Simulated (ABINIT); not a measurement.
## CaS (Oldhamite): G0W0 with ABINIT, start to end

Aim: the G0W0 gap of CaS (Oldhamite) on PBE, step by step.

Calculated with ABINIT 10.8.3; PBE and many-body steps on it, plane waves.

The database entry behind the starting cell differs from later determinations by our own check (0.1 to 0.3 % short, probably kX units), so it need not match the best structure at ambient conditions.

## 1. Set-up

The structure is cubic, space group Fm-3m (No. 225). Conventional cell: a = 5.686 Å, b = 5.686 Å, c = 5.686 Å, α = 90.00°, β = 90.00°, γ = 90.00°. Nearest to Ca lie 6 S at 2.84 Å. S has 6 Ca at 2.84 Å nearest. Farther neighbours and most contacts between anions are not listed.

The cell and positions come from the Crystallography Open Database and are kept as given unless a step says otherwise.

## 2. Ground state

This step: ABINIT 10.8.3; DFT, PBE, plane waves, norm-conserving pseudopotentials.

The ground-state density comes first.

run.abi

```
acell 3*1.0 Angstrom
rprim 
  -0.000000000000 2.843000000000 2.843000000000
  2.843000000000 -0.000000000000 2.843000000000
  2.843000000000 2.843000000000 -0.000000000000
ntypat 2
znucl 20 16
natom 2
typat 1 2
xred 
  0.000000000000 0.000000000000 0.000000000000
  0.500000000000 0.500000000000 0.500000000000
pp_dirpath "pseudos"
pseudos "Ca.upf, S.upf"
ecut 28
ngkpt 6 6 6
nshiftk 1
shiftk 0 0 0
kptopt 1
chksymbreak 0
nband 13
occopt 1
tolvrs 1e-10
nstep 60
prtwf 0
optforces 0
optstress 0
indata_prefix "in"
outdata_prefix "out"
tmpdata_prefix "tmp"
```

Started as:

```sh
$ OMP_NUM_THREADS=1 mpirun -n 4 abinit run.abi > log
```

Numbers of over 12 decimals in the logs are rounded to 6 here.

Log:

```text
.Version 10.8.3 of ABINIT. v10.8.2 released Aug 2026.

 Symmetries : space group Fm -3 m (#225); Bravais cF (face-center cubic)
================================================================================
 Values of the parameters that define the memory need of the present run
     intxc =       0    ionmov =       0      iscf =       7    lmnmax =       6
     lnmax =       6     mgfft =      40  mpssoang =       3    mqgrid =    3001
     natom =       2  nloc_mem =       1    nspden =       1   nspinor =       1
    nsppol =       1      nsym =      48    n1xccc =    2501    ntypat =       2
    occopt =       1   xclevel =       2
-    mband =          13        mffmem =           1         mkmem =           4
       mpw =        2210          nfft =       64000          nkpt =          16
================================================================================
  Rough estimation (10% accuracy) of disk space for files :
================================================================================

--------------------------------------------------------------------------------
------------- Echo of variables that govern the present computation ------------
--------------------------------------------------------------------------------
 -outvars: echo values of preprocessed input variables --------
            acell      1.8897261259E+00  1.8897261259E+00  1.8897261259E+00 Bohr

      chksymbreak           0
             ecut      2.80000000E+01 Hartree
-          fftalg         312

              ixc     -101130
              kpt      0.00000000E+00  0.00000000E+00  0.00000000E+00
                       1.66666667E-01  0.00000000E+00  0.00000000E+00
                       3.33333333E-01  0.00000000E+00  0.00000000E+00
                       5.00000000E-01  0.00000000E+00  0.00000000E+00
                       1.66666667E-01  1.66666667E-01  0.00000000E+00
                       3.33333333E-01  1.66666667E-01  0.00000000E+00
                       5.00000000E-01  1.66666667E-01  0.00000000E+00
                      -3.33333333E-01  1.66666667E-01  0.00000000E+00
                      -1.66666667E-01  1.66666667E-01  0.00000000E+00
   [... 5 further rows ...]
                      -3.33333333E-01  3.33333333E-01  1.66666667E-01
                      -3.33333333E-01  5.00000000E-01  1.66666667E-01
         kptrlatt        6    0    0      0    6    0      0    0    6
          kptrlen      4.55871010E+01
P           mkmem           4
            natom           2
            nband          13
            ngfft          40      40      40
             nkpt          16
            nstep          60
             nsym          48
           ntypat           2
              occ      2.000000  2.000000  2.000000  2.000000  2.000000  2.000000
                       2.000000  2.000000  0.000000  0.000000  0.000000  0.000000
                       0.000000
        optforces           0
        optstress           0
            prtwf           0
            rprim     -0.0000000000E+00  2.8430000000E+00  2.8430000000E+00
[...]
spgroup         225

           tolvrs      1.00000000E-10

             xred      0.0000000000E+00  0.0000000000E+00  0.0000000000E+00
[...]
znucl       20.00000   16.00000

================================================================================

 chkinp: Checking input parameters for consistency.

================================================================================
== DATASET  1 ==================================================================
-   mpi_nproc: 4, omp_nthreads: 1 (-1 if OMP is not activated)

--- !DatasetInfo
iteration_state: {dtset: 1, }
dimensions: {natom: 2, nkpt: 16, mband: 13, nsppol: 1, nspinor: 1, nspden: 1, mpw: 2210, }
cutoff_energies: {ecut:  28.0, pawecutdg:  -1.0, }
electrons: {nelect:   1.60000000E+01, charge:   0.00000000E+00, occopt:   1.00000000E+00, tsmear:   1.00000000E-02, }

 Real(R)+Recip(G) space primitive vectors, cartesian coordinates (Bohr,Bohr^-1):
 R(1)=  0.0000000  5.3724914  5.3724914  G(1)= -0.0930667  0.0930667  0.0930667
 R(2)=  5.3724914  0.0000000  5.3724914  G(2)=  0.0930667 -0.0930667  0.0930667
 R(3)=  5.3724914  5.3724914  0.0000000  G(3)=  0.0930667  0.0930667 -0.0930667
 Unit cell volume ucvol=  3.1013957E+02 bohr^3
 Angles (23,13,12)=  6.00000000E+01  6.00000000E+01  6.00000000E+01 degrees

 getcut: wavevector=  0.0000  0.0000  0.0000  ngfft=  40  40  40
         ecut(hartree)=     28.000   => boxcut(ratio)=   2.21017

 getcut : COMMENT -
  Note that boxcut > 2.2 ; recall that boxcut=Gcut(box)/Gcut(sphere) = 2
  is sufficient for exact treatment of convolution.
  Such a large boxcut is a waste : you could raise ecut
  e.g. ecut=   34.193873 Hartrees makes boxcut=2

--- Pseudopotential description ------------------------------------------------
- Ca Generated using ONCVPSP code by D. R. Hamann
- 20.00000  10.00000  171031                  znucl, zion, pspdat
12 -101130 2 -1 1766                          pspcod,pspxc,lmax,lloc,mmax
     nproj     2     2     2
  pspatm : epsatm=   12.33471919
         --- l  ekb(1:nproj) -->
[...]
pspatm: atomic psp has been read  and splines computed

- S Generated using ONCVPSP code by D. R. Hamann
- 16.00000   6.00000  171031                  znucl, zion, pspdat
12 -101130 2 -1 1146                          pspcod,pspxc,lmax,lloc,mmax
     nproj     2     2     2
  pspatm : epsatm=    9.01821529
         --- l  ekb(1:nproj) -->
[...]
2   -3.547662   -0.986524
 pspatm: atomic psp has been read  and splines computed

   3.41646952E+02                                ecore*ucvol(ha*bohr**3)
--------------------------------------------------------------------------------

_setup2: Arith. and geom. avg. npw (full set) are    2194.079    2194.054

================================================================================

--- !BeginCycle
iteration_state: {dtset: 1, }
solver: {iscf: 7, nstep: 60, nline: 4, wfoptalg: 0, }
tolerances: {tolvrs: 1.00E-10, }

     iter   Etot(hartree)      deltaE(h)  residm     vres2
 ETOT  1  -49.876104770772    -4.988E+01 9.347E-02 9.002E+01
 ETOT  2  -49.904708272429    -2.860E-02 3.606E-02 2.251E+01
 ETOT  3  -49.908034044516    -3.326E-03 7.276E-03 6.955E-02
 ETOT  4  -49.908043790037    -9.746E-06 1.370E-03 1.576E-03
 ETOT  5  -49.908044050612    -2.606E-07 8.648E-04 3.287E-04
 ETOT  6  -49.908044083362    -3.275E-08 4.114E-04 7.285E-06
 ETOT  7  -49.908044083939    -5.774E-10 3.239E-04 4.443E-07
 ETOT  8  -49.908044083981    -4.179E-11 3.204E-04 6.224E-10
 ETOT  9  -49.908044083983    -2.046E-12 2.377E-04 1.059E-11

 At SCF step    9       vres2   =  1.06E-11 < tolvrs=  1.00E-10 =>converged.

--- !ResultsGS
iteration_state: {dtset: 1, }
comment   : Summary of ground state results
lattice_vectors:
- [ -0.0000000,   5.3724914,   5.3724914, ]
- [  5.3724914,  -0.0000000,   5.3724914, ]
- [  5.3724914,   5.3724914,  -0.0000000, ]
lattice_lengths: [   7.59785,    7.59785,    7.59785, ]
lattice_angles: [ 60.000,  60.000,  60.000, ] # degrees, (23, 13, 12)
lattice_volume:   3.1013957E+02
convergence: {deltae: -2.046E-12, res2:  1.059E-11, residm:  2.377E-04, diffor:  0.000E+00, }
etotal    :  -4.99080441E+01
entropy   :   0.00000000E+00
fermie    :   1.54929128E-01
cartesian_stress_tensor: null
pressure_GPa: null
xred      :
- [  0.0000E+00,   0.0000E+00,   0.0000E+00, Ca]
- [  5.0000E-01,   5.0000E-01,   5.0000E-01,  S]
cartesian_forces: null
force_length_stats: {min: null, max: null, mean: null, }

 Integrated electronic density in atomic spheres:
 ------------------------------------------------
 Atom  Sphere_radius  Integrated_density
    1        2.00000          7.57634939
    2        2.00000          3.91798012
================================================================================

 ----iterations are completed or convergence reached----

 Mean square residual over all n,k,spin=   26.367E-07; max=  23.774E-05
 reduced coordinates (array xred) for    2 atoms
       0.000000000000      0.000000000000      0.000000000000
       0.500000000000      0.500000000000      0.500000000000
 rms dE/dt=  0.0000E+00; max dE/dt=  0.0000E+00; dE/dt below (all hartree)
    1       0.000000000000      0.000000000000      0.000000000000
    2       0.000000000000      0.000000000000      0.000000000000

 cartesian coordinates (angstrom) at end:
    1      0.000000     0.000000     0.000000
    2      2.843000     2.843000     2.843000
 length scales=  1.889726125908  1.889726125908  1.889726125908 bohr
              =  1.000000000000  1.000000000000  1.000000000000 angstroms
 prteigrs : about to open file out_EIG
 Fermi (or HOMO) energy (hartree) =   0.15493   Average Vxc (hartree)=  -0.34626
 Eigenvalues (hartree) for nkpt=  16  k points:
 kpt#   1, nband= 13, wtk=  0.00463, kpt=  0.0000  0.0000  0.0000 (reduced coord)
  -1.28617   -0.58697   -0.58697   -0.58697   -0.26163    0.15493    0.15493    0.15493
   0.30791    0.30791    0.30793    0.30865    0.32966
 prteigrs : prtvol=0 or 1, do not print more k-points.

--- !EnergyTerms
iteration_state     : {dtset: 1, }
comment             : Components of total free energy in Hartree
kinetic             :  1.72031933490145E+01
hartree             :  9.41871708399309E+00
xc                  : -1.05869088750642E+01
Ewald energy        : -3.51005304371926E+01
psp_core            :  1.10159098579617E+00
local_psp           : -3.67428854818475E+01
non_local_psp       :  4.79877929131760E+00
total_energy        : -4.99080440839830E+01
total_energy_eV     : -1.35806706435071E+03
band_energy         : -5.98095942097983E+00

== END DATASET(S) ==============================================================
================================================================================

 -outvars: echo values of variables after computation  --------
           etotal     -4.9908044084E+01
            nband          13
             nkpt          16
          spgroup         225
 [... the other variables as echoed above ...]

 Calculation completed.
```

The job ended after 6.7 s (4 MPI ranks of Arm Neoverse V1, shared host; peak memory 0.28 GiB; 26 s of CPU time).

This step gave:

```yaml
total_energy: -1358.0671 eV
gap: 2.353 eV
k_of_the_valence_top: 0, 0, 0
k_of_the_conduction_bottom: 0.5, 0.5, 0
least_direct_gap: 3.162 eV
```

The gap is indirect, with the least direct gap 0.81 eV higher.

(Part 1 of 3 ends here.)

[Paths, hosts, dates, memory and timing lines, banners, echoed tables and standing remarks are left out of the program output.]

[Logs are printed without paths, hosts, clocks, repeated set-up lines and the standing remarks that a program may print on its own settings, such as how far it seeks lower states.]

[Runs of the session that timed out or met a known fault of the program may be left out.]

[Hosts, paths, dates, database ids (printed as entryN), source tags and the programs' standing remarks are cut or masked in the printed files.]

[G0W0 gaps are taken among the corrected bands and points alone; a level outside them can change the order at an edge.]

[Where the unnamed code stands beside ABINIT at settings called matched, ABINIT's density can come from a denser mesh and the files from another edition; pairs whose starting gaps differed by over 0.03 eV were left out, so agreement reads better than it is.]
